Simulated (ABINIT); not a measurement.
Two runs on Diamond (Fd-3m, 2 atoms a cell).

```xyz
2
Lattice="0.0000 1.7834 1.7834 1.7834 0.0000 1.7834 1.7834 1.7834 0.0000" Properties=species:S:1:pos:R:3 pbc="T T T"
C     0.0000    0.0000    0.0000
C     0.8917    0.8917    0.8917
```

The cell and positions come from the Crystallography Open Database and are kept as given unless a step says otherwise.

The first (ABINIT, G0W0 on PBE, norm-conserving files, 8×8×8 mesh, 99 bands, screening to 304.8 eV, Godby-Needs plasmon pole) moved the gap on the mesh from 4.19 eV to 5.50 eV.

**Question.** What gap does the second give (ABINIT, G0W0 on PBE, norm-conserving files, 8×8×8 mesh, 99 bands, screening to 304.8 eV, von der Linden-Horsch plasmon pole)?

5.55 eV, that is +0.05 eV from the first. These two treatments agree here; that need not hold for other pole counts or grids.

In the G0W0 run levels were corrected at 2 k points alone, so a gap called «on the mesh» is the least over those, and an edge elsewhere would be missed.

Measured cost of this study's runs, whether or not they are used above (ABINIT, PBE, C, 2 atoms, k-mesh 8×8×8, cutoff 37 Ha), all on 4 MPI ranks of Intel Xeon 6975P-C (Granite Rapids), shared host:

| run | bands | screening cutoff | frequencies | runs | wall time |
| --- | --- | --- | --- | --- | --- |
| states at fixed density | 107 | – | – | 1 | 5.7 s |
| screening | 99 | 11.2 Ha | plasmon pole | 1 | 64 s |
| G0W0 self-energy | 99 | 11.2 Ha | plasmon pole | 2 | 6.7 to 13 s each |

Each time is that of one step. Some steps read the files of earlier runs, which need not all be listed here.

[Paths, hosts, dates, memory and timing lines, banners, echoed tables and standing remarks are left out of the program output.]

[Logs are printed without paths, hosts, clocks, repeated set-up lines and the standing remarks that a program may print on its own settings, such as how far it seeks lower states.]

[Runs of the session that timed out or met a known fault of the program may be left out.]

[Hosts, paths, dates, database ids (printed as entryN), source tags and the programs' standing remarks are cut or masked in the printed files.]

[G0W0 gaps are taken among the corrected bands and points alone; a level outside them can change the order at an edge.]

[Where the unnamed code stands beside ABINIT at settings called matched, ABINIT's density can come from a denser mesh and the files from another edition; pairs whose starting gaps differed by over 0.03 eV were left out, so agreement reads better than it is.]
